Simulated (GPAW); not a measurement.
# Collinear magnetic orders of GdIn3 with GPAW, part 2 of 2

Wanted: the moments of GdIn3 and the energy of each order that was tried.

GPAW 26.7.0; PBE with U = 6 eV on Gd f; plane waves with GPAW's PAW setups, scalar-relativistic.

So far, largest spin moment in the augmentation sphere (μB): step 2 (run 1 (ferro +)) 6.99; step 3 (order 2, typed as antiferro q=(1/2,1/2,1/2) +-) 7.00.

**4. Start 3: antiferro q=(0,0,1/2) +-**

Reversing part of the moments tests the sign of the couplings between them.

The cell is doubled to 8 atoms to hold this order. Its mesh is chosen so that both cells sample the same points.

Contents of order3.py:

```python
import json
import numpy as np
from ase import Atoms
from ase.parallel import paropen, parprint
from gpaw import GPAW

atoms = Atoms(['Gd', 'Gd', 'In', 'In', 'In', 'In', 'In', 'In'],
    cell=[[4.63934027, 0.0, 0.0],
         [0.0, 4.63934027, 0.0],
         [0.0, 0.0, 9.27868054]],
    scaled_positions=[[0.0, 0.0, 0.0],
         [0.0, 0.0, 0.5],
         [0.5, 0.0, 0.25],
         [0.5, 0.0, 0.75],
         [0.0, 0.5, 0.25],
         [0.0, 0.5, 0.75],
         [0.5, 0.5, 0.0],
         [0.5, 0.5, 0.5]],
    pbc=True,
    magmoms=[7.0, -7.0, 0.0, 0.0, 0.0, 0.0, 0.0, 0.0])
atoms.calc = GPAW(mode={'name': 'pw', 'ecut': 700},
    xc='PBE',
    kpts={'size': (8, 8, 4), 'gamma': True},
    occupations={'name': 'fermi-dirac', 'width': 0.05},
    convergence={'density': 1e-05, 'energy': 1e-05},
    maxiter=200,
    setups={'Gd': ':f,6.0'},
    symmetry={'tolerance': 1e-4},
    txt='order3.txt')
e = atoms.get_potential_energy(force_consistent=True)
res = {'free_energy': e, 'energy_sigma0': atoms.get_potential_energy(), 'fermi_energy': atoms.calc.get_fermi_level()}
res['moments'] = atoms.get_magnetic_moments().tolist()
res['total'] = atoms.get_magnetic_moment()
parprint('site moments (muB):', np.round(res['moments'], 3))
parprint(f"total moment: {res['total']:.3f} muB")
parprint(f'free energy: {e:.6f} eV')
atoms.calc.write('order3.gpw')
with paropen('results.json', 'w') as f:
    json.dump(res, f)
```

The run is started by

```console
$ OMP_NUM_THREADS=1 mpirun -n 4 gpaw python order3.py > order3.log
```

The log of the run:

```text
site moments (muB): [ 7.011e+00 -7.011e+00  0.000e+00  0.000e+00  0.000e+00  0.000e+00
 -5.000e-03  5.000e-03]
total moment: 0.000 muB
free energy: -47.579489 eV

--- order3.txt ---
Input parameters:
  mode=PW(ecut=700),
  convergence={'density': 1e-05, 'energy': 1e-05},
  kpts=MonkhorstPack(size=(8, 8, 4), gamma=True),
  maxiter=200,
  occupations=Occupations(name='fermi-dirac', width=0.05),
  setups={'Gd': ':f,6.0'},
[...]
|         52 |         7.188 |     1.000 |         7.188 |     1.000 |
[...]
|         62 |        10.813 |     0.000 |        10.813 |     0.000 |
|         63 |        11.100 |     0.000 |        11.100 |     0.000 |
|         64 |        11.285 |     0.000 |        11.285 |     0.000 |
|        ... |               |           |               |           |
|         72 |        12.707 |     0.000 |        12.707 |     0.000 |

No gap
No difference between direct/indirect transitions

[key lines of the parts left out:]
Free energy:     -47.579489
Converged in 17 steps
dipole moment: (-83.188924, -83.188924, -83.188335)  # |e|*Ang
Fermi level: 8.633
```

Spin moment in the augmentation sphere by atom:

```csv
atom,spin moment in the augmentation sphere (μB)
Gd1,7.01
Gd2,-7.01
In3,0.00
In4,0.00
In5,0.00
In6,0.00
In7,-0.01
In8,0.01
```

This step gave:

```yaml
magnetization: 0 μB
final_state: antiferromagnetic
```

It lies 12.1 meV a seeded atom under the first start, and its largest moment is 7.01 μB against 6.99 μB.

**5. Run 4 (antiferro q=(0,1/2,1/2) +-)**

Another pattern of signs weighs the neighbour shells otherwise.

The cell is doubled to 8 atoms to hold this order. Its mesh is chosen so that both cells sample the same points.

order4.py is the script of step 4 with these lines changed:

```diff
@@ -8,12 +8,12 @@
     cell=[[4.63934027, 0.0, 0.0],
-         [0.0, 4.63934027, 0.0],
-         [0.0, 0.0, 9.27868054]],
+         [0.0, 9.27868054, 0.0],
+         [0.0, 4.63934027, 4.63934027]],
     scaled_positions=[[0.0, 0.0, 0.0],
+         [0.0, 0.5, 0.0],
+         [0.5, 0.75, 0.5],
+         [0.5, 0.25, 0.5],
          [0.0, 0.0, 0.5],
-         [0.5, 0.0, 0.25],
-         [0.5, 0.0, 0.75],
-         [0.0, 0.5, 0.25],
-         [0.0, 0.5, 0.75],
-         [0.5, 0.5, 0.0],
-         [0.5, 0.5, 0.5]],
+         [0.0, 0.5, 0.5],
+         [0.5, 0.25, 0.0],
+         [0.5, 0.75, 0.0]],
     pbc=True,
@@ -22,3 +22,3 @@
     xc='PBE',
-    kpts={'size': (8, 8, 4), 'gamma': True},
+    kpts={'size': (8, 4, 8), 'gamma': True},
     occupations={'name': 'fermi-dirac', 'width': 0.05},
@@ -28,3 +28,3 @@
     symmetry={'tolerance': 1e-4},
-    txt='order3.txt')
+    txt='order4.txt')
 e = atoms.get_potential_energy(force_consistent=True)
@@ -36,3 +36,3 @@
 parprint(f'free energy: {e:.6f} eV')
-atoms.calc.write('order3.gpw')
+atoms.calc.write('order4.gpw')
 with paropen('results.json', 'w') as f:
```

The run is started by

```console
$ OMP_NUM_THREADS=1 mpirun -n 4 gpaw python order4.py > order4.log
```

The log of the run:

```text
UserWarning: Initial realspace grid (30,60,42) inconsistent with symmetries.
UserWarning: Initial realspace grid (30,60,42) inconsistent with symmetries.
UserWarning: Initial realspace grid (30,60,42) inconsistent with symmetries.
UserWarning: Initial realspace grid (30,60,42) inconsistent with symmetries.
UserWarning: Using symmetrized grid: (30,60,60).

UserWarning: Using symmetrized grid: (30,60,60).

[...]
|         52 |         7.220 |     1.000 |         7.220 |     1.000 |
[...]
|         62 |        11.072 |     0.000 |        11.072 |     0.000 |
|         63 |        11.079 |     0.000 |        11.079 |     0.000 |
|         64 |        11.079 |     0.000 |        11.079 |     0.000 |
|        ... |               |           |               |           |
|         72 |        12.451 |     0.000 |        12.451 |     0.000 |

No gap
No difference between direct/indirect transitions

[key lines of the parts left out:]
Free energy:     -47.591035
Converged in 17 steps
dipole moment: (-83.189465, -166.379208, -83.189741)  # |e|*Ang
Fermi level: 8.641
```

Read from the output:

- magnetization: 0 μB
- final state: antiferromagnetic
- largest moment: 7.023 μB

It lies 17.9 meV a seeded atom under the first start, and its largest moment is 7.02 μB against 6.99 μB.

**6. Order 5, typed as no spin polarisation**

This run holds no moments, which gives a state to set the others against.

Contents of nospin.py:

```python
import json
import numpy as np
from ase import Atoms
from ase.parallel import paropen, parprint
from gpaw import GPAW

atoms = Atoms(['Gd', 'In', 'In', 'In'],
    cell=[[4.63934027, 0.0, 0.0],
         [0.0, 4.63934027, 0.0],
         [0.0, 0.0, 4.63934027]],
    scaled_positions=[[0.0, 0.0, 0.0],
         [0.5, 0.0, 0.5],
         [0.0, 0.5, 0.5],
         [0.5, 0.5, 0.0]],
    pbc=True)
atoms.calc = GPAW(mode={'name': 'pw', 'ecut': 700},
    xc='PBE',
    kpts={'size': (8, 8, 8), 'gamma': True},
    occupations={'name': 'fermi-dirac', 'width': 0.05},
    convergence={'density': 1e-05, 'energy': 1e-05},
    maxiter=200,
    setups={'Gd': ':f,6.0'},
    symmetry={'tolerance': 1e-4},
    txt='nospin.txt')
e = atoms.get_potential_energy(force_consistent=True)
res = {'free_energy': e, 'energy_sigma0': atoms.get_potential_energy(), 'fermi_energy': atoms.calc.get_fermi_level()}
parprint(f'free energy: {e:.6f} eV')
atoms.calc.write('nospin.gpw')
with paropen('results.json', 'w') as f:
    json.dump(res, f)
```

The run is started by

```console
$ OMP_NUM_THREADS=1 mpirun -n 4 gpaw python nospin.py > nospin.log
```

The log of the run:

```text
free energy: -12.657443 eV

--- nospin.txt ---
Input parameters:
  mode=PW(ecut=700),
  convergence={'density': 1e-05, 'energy': 1e-05},
  kpts=MonkhorstPack(size=(8, 8, 8), gamma=True),
  maxiter=200,
  occupations=Occupations(name='fermi-dirac', width=0.05),
  setups={'Gd': ':f,6.0'},
  symmetry=Symmetry(tolerance=0.0001),
  xc=XC(name='PBE')

Diagonalizing LCAO Hamiltonian
Converting LCAO to pw mode
    .----------.
[...]
|        ... |               |           |
|         21 |         5.733 |     2.000 |
|         22 |         7.116 |     2.000 |
|         23 |         7.116 |     2.000 |
|         24 |         7.116 |     2.000 |
[...]
|         34 |        12.238 |     0.000 |
|         35 |        12.238 |     0.000 |
|         36 |        12.610 |     0.000 |
|        ... |               |           |
|         38 |        12.786 |     0.000 |

No gap
No difference between direct/indirect transitions

[key lines of the parts left out:]
Free energy:     -12.657443
Converged in 18 steps
dipole moment: (-40.972155, -40.972155, -40.972155)  # |e|*Ang
Fermi level: 8.317
```

This step gave:

| Item | Value |
| --- | --- |
| final state | non-magnetic (no spin polarisation) |

It lies 11120 meV a seeded atom over the first start.

**7. Ranking**

These are free energies at a smearing of 0.05 eV, so its entropy term is in the differences. They are divided by the number of seeded atoms, so that cells of unlike size compare. Wavevectors q in the names are fractions of the reciprocal vectors of the first run's cell.

Orders:

```csv
start,final state,typed order kept,energy over the lowest (meV a seeded atom),largest site moment (μB),net moment (μB a primitive cell),mesh matched
ferro +,ferromagnetic,yes,17.86,6.991,7.14,yes
"antiferro q=(1/2,1/2,1/2) +-",antiferromagnetic,yes,13.12,7.001,0,yes
"antiferro q=(0,0,1/2) +-",antiferromagnetic,yes,5.773,7.011,0,yes
"antiferro q=(0,1/2,1/2) +-",antiferromagnetic,yes,0,7.023,0,yes
no spin polarisation,non-magnetic,-,11138,0,0,yes
```

**8. Summary of results**

| Property | Result |
| --- | --- |
| lowest state found | antiferromagnetic (typed antiferro q=(0,1/2,1/2) +-) |
| largest site moment | 7.02 μB |
| next state | antiferromagnetic, 5.77 meV a seeded atom higher |
| run without spin seeds, over the lowest | 11138 meV a seeded atom |

What this shows: The lowest state found is antiferromagnetic, reached from the start antiferro q=(0,1/2,1/2) +-, with moments up to 7.02 μB. The next state costs 5.8 meV a seeded atom. Under a U a spinless open shell is left with part-filled orbitals, which the U penalises, so its energy is no clean measure of what the moments gain. Only 5 starts are shown; other collinear patterns, canted and longer-period orders are not. The f shell is half filled, so the spin-only picture is fair.

[Logs and program files are shortened in this print: banners, set-up blocks, solver, clock and traceback lines can be left out without a mark of their own.]

[Logs are printed without paths, hosts, clocks, repeated set-up lines and the standing remarks that a program may print on its own settings, such as how far it seeks lower states.]

[Hosts, paths, dates, database ids (printed as entryN), source tags and the programs' standing remarks are cut or masked in the printed files.]

[Where a cell is said to come from a database of computed structures, the database is the Materials Project.]
